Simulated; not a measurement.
# Formation energy and levels of the substitutional impurity Hf_Mg in MgF2 (P4_2/mnm)

Charge states of Hf_Mg in MgF2 (P4_2/mnm), set against the band edges. Model: a cell of 72 host atoms with 1 Mg taken out and 1 Hf put in.

Main program and level: unnamed code; place-levels on PBEsol runs: charge-transition levels and formation energies with image-charge correction and potential alignment at the atomic sites; PAW set soft_1.

### Step 1. Set-up

The cell holds 72 atoms: 23 Mg, 48 F and 1 Hf. Cell: a = 9.279 Å, b = 9.279 Å, c = 9.191 Å, α = 90.0°, β = 90.0°, γ = 90.0°. It derives from MgF2 (space group P4_2/mnm). Nearest the centre at fractional (0.500, 0.500, 0.667): Hf68 at 0.00 Å, F15 at 1.99 Å, F71 at 1.99 Å, F28 at 2.00 Å, F54 at 2.00 Å, F34 at 2.00 Å, F48 at 2.00 Å, Mg62 at 3.06 Å.

Coordinates:

```xyz
72
Lattice="9.2787 0.0000 0.0000 0.0000 9.2787 0.0000 0.0000 0.0000 9.1909" Properties=species:S:1:pos:R:3 pbc="T T T"
Mg    2.3197    2.3197    1.5318
Mg    0.0000    0.0000    0.0000
F     3.2315    3.2315    0.0000
F     3.7276    0.9118    1.5318
F     1.4079    1.4079    0.0000
F     0.9118    3.7276    1.5318
Mg    2.3197    2.3197    4.5955
Mg    0.0000    0.0000    3.0636
F     3.2315    3.2315    3.0636
F     3.7276    0.9118    4.5955
F     1.4079    1.4079    3.0636
F     0.9118    3.7276    4.5955
Mg    2.3197    2.3197    7.6591
Mg    0.0000    0.0000    6.1273
F     3.2315    3.2315    6.1273
F     3.7276    0.9118    7.6591
F     1.4079    1.4079    6.1273
F     0.9118    3.7276    7.6591
Mg    2.3197    6.9591    1.5318
Mg    0.0000    4.6394    0.0000
F     3.2315    7.8709    0.0000
F     3.7276    5.5512    1.5318
F     1.4079    6.0472    0.0000
F     0.9118    8.3669    1.5318
Mg    2.3197    6.9591    4.5955
Mg    0.0000    4.6394    3.0636
F     3.2315    7.8709    3.0636
F     3.7276    5.5512    4.5955
F     1.4079    6.0472    3.0636
F     0.9118    8.3669    4.5955
Mg    2.3197    6.9591    7.6591
Mg    0.0000    4.6394    6.1273
F     3.2315    7.8709    6.1273
F     3.7276    5.5512    7.6591
F     1.4079    6.0472    6.1273
F     0.9118    8.3669    7.6591
Mg    6.9591    2.3197    1.5318
Mg    4.6394    0.0000    0.0000
F     7.8709    3.2315    0.0000
F     8.3669    0.9118    1.5318
F     6.0472    1.4079    0.0000
F     5.5512    3.7276    1.5318
Mg    6.9591    2.3197    4.5955
Mg    4.6394    0.0000    3.0636
F     7.8709    3.2315    3.0636
F     8.3669    0.9118    4.5955
F     6.0472    1.4079    3.0636
F     5.5512    3.7276    4.5955
Mg    6.9591    2.3197    7.6591
Mg    4.6394    0.0000    6.1273
F     7.8709    3.2315    6.1273
F     8.3669    0.9118    7.6591
F     6.0472    1.4079    6.1273
F     5.5512    3.7276    7.6591
Mg    6.9591    6.9591    1.5318
Mg    4.6394    4.6394    0.0000
F     7.8709    7.8709    0.0000
F     8.3669    5.5512    1.5318
F     6.0472    6.0472    0.0000
F     5.5512    8.3669    1.5318
Mg    6.9591    6.9591    4.5955
Mg    4.6394    4.6394    3.0636
F     7.8709    7.8709    3.0636
F     8.3669    5.5512    4.5955
F     6.0472    6.0472    3.0636
F     5.5512    8.3669    4.5955
Mg    6.9591    6.9591    7.6591
Hf    4.6394    4.6394    6.1273
F     7.8709    7.8709    6.1273
F     8.3669    5.5512    7.6591
F     6.0472    6.0472    6.1273
F     5.5512    8.3669    7.6591
```

The host's dielectric constants go in as inputs: (2.03, 2.03, 2.06) for the electrons alone, (5.73, 5.73, 4.84) with the ions, from a response run on this crystal (DFPT, PBEsol) at that run's own cell.

The cell's shortest repeat is 9.2 Å.

### Step 2. The runs of each charge state

A transition level is the Fermi level at which two charge states cost the same, so each charge needs its own total energy, at its own relaxed structure.

Random displacements of about 0.05 Å break the site symmetry at the start, so that the relaxation can reach a distorted minimum if there is one. Forces are taken at one point at (¼, ¼, ¼). The cell holds 1 electron more than the neutral one, with a uniform background that keeps it neutral on the whole. The electron count is odd, so at least one spin is unpaired; this run locks the moment at 1 μB.

The sampling was tested on the host first: at the k-points planned (1x1x1 shifted 0.25 0.25 0.25) its energy lies 0.000 eV an atom from the dense-mesh value, under the bound of 0.02 eV set for this test; that bounds the host's error, not the defect's.

One of the inputs; charge, spin and start change from state to state.

File qm1_M1.relax/input.yaml:

```yaml
crystal:
  lattice:
    - [4.63936861, 0.0, 0.0]
    - [0.0, 4.63936861, 0.0]
    - [0.0, 0.0, 3.06364118]
  atoms:
    - { symbol: Mg, position: [0.5, 0.5, 0.5] }
    - { symbol: Mg, position: [0.0, 0.0, 0.0] }
    - { symbol: F, position: [0.69653738, 0.69653738, 0.0] }
    - { symbol: F, position: [0.80346262, 0.19653738, 0.5] }
    - { symbol: F, position: [0.30346262, 0.30346262, 0.0] }
    - { symbol: F, position: [0.19653738, 0.80346262, 0.5] }
  supercell: [2, 2, 3]
  defects: [{ substitution: { at: 67, symbol: Hf } }]
total_charge: -1
basis:
  ecutwfc: 420
  xc_grid: 2
hamiltonian:
  xc: pbesol
  pseudopotentials: { kind: paw, paw: { folder: soft_1 }, xc_functional: pbe }
kpoints:
  mp_grid: { grid: [1, 1, 1], shift: [0.25, 0.25, 0.25] }
magnetization:
  spin_polarized: true
  initial_magnetization: 1
  spin_locking: { lock_magnetization: hard }
scf:
  occupations: { method: fixed }
  max_iter: 80
output:
  forces: true
  charged_corrections: { epsilon: [2.03, 2.03, 2.06], static_epsilon: [5.73, 5.73, 4.84] }
relax:
  f_tol: 0.02
  max_steps: 80
  random_displacement: { amplitude: 0.05, seed: 1617 }
checkpoint:
  write: "../qm1_M1.relax.run"
  compress: false
  write_wavefunctions: true
  write_every: 100000
```

Started as:

```console
$ dft run input.yaml --threads 4 --pin off --max-ram 15073MiB --backend cpu --events-out ev --progress --plain --runs-dir out
```

The relaxed structure is kept and the sampling changed to a 2×2×2 shifted mesh.

The run of this state that the levels use, under PBEsol:

File qm1_M1.point/input.yaml:

```yaml
crystal:
  checkpoint: "../qm1_M1.relax.run"
  host: checkpoint
total_charge: -1
basis:
  ecutwfc: 420
  xc_grid: 2
hamiltonian:
  xc: pbesol
  pseudopotentials: { kind: paw, paw: { folder: soft_1 }, xc_functional: pbe }
kpoints:
  mp_grid: { grid: [2, 2, 2], shift: [0.5, 0.5, 0.5] }
magnetization:
  spin_polarized: true
  initial_magnetization: 1
  spin_locking: { lock_magnetization: hard }
scf:
  occupations: { method: fermi_dirac, width: 0.01 }
  max_iter: 80
output:
  forces: true
  eigenvalues: true
  charged_corrections:
    epsilon: [2.03, 2.03, 2.06]
    static_epsilon: [5.73, 5.73, 4.84]
    defect_position: [0.5, 0.5, 0.666667]
  eigenstates: { localisation: true }
  populations: true
  efg: {}
checkpoint:
  read: "../qm1_M1.relax.run"
  write: "../qm1_M1.point.run"
  compress: false
  write_wavefunctions: false
  write_every: 100000
```

Relaxations under PBEsol at one point at (¼, ¼, ¼); times on 4 threads of Arm Neoverse V1, shared host:

| charge | moment (μB) | occupations | outcome | steps | largest displacement against the far atoms (Å) | time |
| --- | --- | --- | --- | --- | --- | --- |
| −1 | 1 | fixed | converged | 14 | 0.87 | 9.3 min |
| 0 | 0 | fixed | converged | 17 | 0.47 | 4.4 min |
| +1 | 1 | fixed | converged | 5 | 0.14 | 2.7 min |
| +2 | 0 | fixed | converged | 5 | 0.14 | 88 s |
| 0 | 2 | fixed | converged | 18 | 0.53 | 10 min |

Single points under PBEsol at a 2×2×2 shifted mesh; times on 4 threads of Arm Neoverse V1, shared host:

| charge | moment (μB) | occupations | outcome | time |
| --- | --- | --- | --- | --- |
| −1 | 1 | fermi-dirac | converged | 3.3 min |
| 0 | 0 | fermi-dirac | converged | 99 s |
| +1 | 1 | fermi-dirac | converged | 3.1 min |
| +2 | 0 | fermi-dirac | converged | 76 s |
| 0 | 2 | fermi-dirac | converged | 4 min |

Distances (Å) from Hf68 to the nearest atoms after relaxation with PBEsol:

| charge | moment (μB) | 1. | 2. | 3. | 4. | 5. | 6. |
| --- | --- | --- | --- | --- | --- | --- | --- |
| −1 | 1 | F 2.04 | F 2.13 | F 2.14 | F 2.17 | F 2.18 | F 2.33 |
| 0 | 0 | F 2.03 | F 2.07 | F 2.07 | F 2.08 | F 2.20 | F 2.20 |
| 0 | 2 | F 2.07 | F 2.12 | F 2.15 | F 2.16 | F 2.18 | F 2.22 |
| +1 | 1 | F 2.03 | F 2.03 | F 2.11 | F 2.11 | F 2.11 | F 2.11 |
| +2 | 0 | F 1.99 | F 1.99 | F 2.00 | F 2.00 | F 2.00 | F 2.00 |

### Step 3. place-levels, PBEsol

A charged cell interacts with its images and the background, and its potential has another zero than the host's. place-levels removes the first by a point-charge model, screened by the static dielectric constant since the ions have relaxed around the charge, and the second by comparing potentials at atoms far from the defect.

The host is a run of the defect-free crystal in the same cutoffs, grids and k-points, so that basis and sampling errors cancel in part in the differences. Its band edges come from a run of the primitive cell that searches the zone for them. The host is run in a cell of 18 atoms on a matching mesh. Chemical potentials are energies per atom of Mg (hcp) and Hf (hcp), run with the same functional and cutoff.

File levels.point.yaml:

```yaml
host:
  run: host.point.run
  levels_from: { run: edges.point.run }
states: [qm1_M1.point.run, q0.point.run, qp1_M1.point.run, qp2.point.run, q0_M2.point.run]
geometry_from:
  qm1_M1.point.run: qm1_M1.relax.run
  q0.point.run: q0.relax.run
  qp1_M1.point.run: qp1_M1.relax.run
  qp2.point.run: qp2.relax.run
  q0_M2.point.run: q0_M2.relax.run
  host.point.run: host.relax.run
chemical_potentials:
  Mg:
    energy: -1912.054729
    dataset: "<sha256 of the dataset>"
  Hf:
    energy: -15598.803721
    dataset: "<sha256 of the dataset>"
epsilon: [2.03, 2.03, 2.06]
static_epsilon: [5.73, 5.73, 4.84]
vertical:
  - { from: qm1_M1.point.run, to: qm1_M1.point_neutral.run }
  - { from: qp1_M1.point.run, to: qp1_M1.point_neutral.run }
  - { from: qp2.point.run, to: qp2.point_neutral.run }
```

Started as:

```console
$ dft place-levels levels.point.yaml -- --threads 4 --pin off --max-ram 15073MiB
```

Numbers of over 12 decimals in the logs are rounded to 6 here.

Log:

```text
[... repeated set-up lines and file paths are left out, and long positions are rounded to six places ...]
(+2/+1) 4.691 eV above the valence edge, 2.197 eV under the conduction edge
(+1/0) 6.607 eV above the valence edge, 0.280 eV under the conduction edge
(0/-1) 7.209 eV above the valence edge, in the conduction band
formation energy of charge +2: -6.204 eV with the Fermi level at the valence edge
formation energy of charge +1: -1.514 eV with the Fermi level at the valence edge
formation energy of charge 0: +5.093 eV with the Fermi level at the valence edge
formation energy of charge -1: +12.303 eV with the Fermi level at the valence edge
vertical -1 to 0: no energy, since no alignment is typed
  the change from vertical[0].from (qm1_M1.point.run) to vertical[0].to (qm1_M1.point_neutral.run): by its potential at epsilon [2.03, 2.03, 2.06] it stands at 0.508 0.414 0.726, with an rms radius of about 2.3 Å (1.3 1.4 1.4 Å across the planes of the cell's [...]
vertical +1 to 0: no energy, since no alignment is typed
  the change from vertical[1].from (qp1_M1.point.run) to vertical[1].to (qp1_M1.point_neutral.run): by its spins about the atoms it stands at 0.499 0.500 0.666, with an rms radius of about 1.9 Å (1.0 1.0 1.2 Å across the planes of the cell's vectors); [...]
vertical +2 to 0: no energy, since no alignment is typed
  the change from vertical[2].from (qp2.point.run) to vertical[2].to (qp2.point_neutral.run): by its potential at epsilon [2.03, 2.03, 2.06] it stands at 0.500 0.500 0.667, with an rms radius of about 4.0 Å (2.3 2.3 2.3 Å across the planes of the cell's [...]
  edges by pbesol of host.levels_from (edges.point.run), its mesh sampled to repeats of 27.57 Å (the valence edge +0.099 eV and the conduction edge -0.585 eV from those of the host's own run), gap 6.887 eV; the host is sampled to repeats of 26.12 Å
  the defect's cells are sampled to repeats of 26.12 Å, like sampling
  charge +2: -98128.1355 eV with its correction of +2.304 eV, at epsilon [5.73, 5.73, 4.84], aligned at sites: +0.3379 eV, mean over 37 atomic sites at or beyond 4.60 Å from the defect at [0.5000, 0.5000, 0.6667], with +0.000000 for the charge's moments and [...]
  charge +1: -98121.2398 eV with its correction of +0.766 eV, at epsilon [5.73, 5.73, 4.84], aligned at sites: +0.3590 eV, mean over 37 atomic sites at or beyond 4.60 Å from the defect at [0.5000, 0.5000, 0.6667], with +0.000000 for the charge's moments and [...]
  charge 0: +0.000 eV for its dipole among its images, +0.000 omitted
  charge -1: -98103.0134 eV with its correction of -0.088 eV, at epsilon [5.73, 5.73, 4.84], aligned at sites: +0.4950 eV, mean over 37 atomic sites at or beyond 4.60 Å from the defect at [0.5000, 0.5000, 0.6667], with -0.000000 for the charge's moments and [...]
  charge 0: states[1] (q0.point.run) stands 0.070 eV higher, with a moment of 0.00 μB against 2.00
  of states[3] (qp2.point.run): it parts from the run at its places by a charge that spreads by about 2.3 Å along one vector (1.6 Å or more is wide), by its potential at epsilon [2.03, 2.03, 2.06], taken for that of held ions (one typed too small widens it), [...]
  of states[2] (qp1_M1.point.run): its alignment with the host at atomic sites is doubtful: the mean over the far sites moves by +0.0619 eV from their farther parts to their nearer, more than 0.05 eV. [...]
  of states[4] (q0_M2.point.run): its displacements don't fall off away from the defect: farther atoms stand 0.026 Å off the host's places. [...]
  of states[0] (qm1_M1.point.run): the far atoms show a dipole or second moment of the defect's charge, for which the correction takes or leaves out 0.05 eV: further moments aren't read, and the relaxed atoms' own pattern can pass for one, so compare a larger [...]
  of states[1] (q0.point.run): its displacements don't fall off away from the defect: farther atoms stand 0.034 Å off the host's places. [...]
  of vertical[0].from (qm1_M1.point.run): its displacements don't fall off away from the defect: farther atoms stand 0.049 Å off the host's places. [...]
  of vertical[0].to (qm1_M1.point_neutral.run): its displacements don't fall off away from the defect: farther atoms stand 0.049 Å off the host's places. [...]
  of vertical[1].from (qp1_M1.point.run): its displacements don't fall off away from the defect: farther atoms stand 0.019 Å off the host's places. [...]
  of vertical[1].to (qp1_M1.point_neutral.run): its displacements don't fall off away from the defect: farther atoms stand 0.019 Å off the host's places. [...]
  of vertical[2].from (qp2.point.run): its displacements don't fall off away from the defect: farther atoms stand 0.034 Å off the host's places. [...]
  of vertical[2].to (qp2.point_neutral.run): its displacements don't fall off away from the defect: farther atoms stand 0.034 Å off the host's places. [...]
```

Run time: 0.59 s. Hardware: 4 threads of Arm Neoverse V1, shared host.

[end of part 1 of 2]

[Logs are printed without paths, hosts, clocks, repeated set-up lines and the standing remarks that a program may print on its own settings, such as how far it seeks lower states.]

[Hosts, paths, dates, database ids (printed as entryN), source tags and the programs' standing remarks are cut or masked in the printed files.]

[Where a table of states has a column of steps, it counts the stored structures, which are thinned; the runs took as many ionic steps or more.]

[A defect's name tells the site on which it was built; relaxed atoms can leave that site.]

[For some hosts the program warned that the k-mesh of the response run may be too coarse for force constants and the static dielectric constant; such warnings are not shown here.]
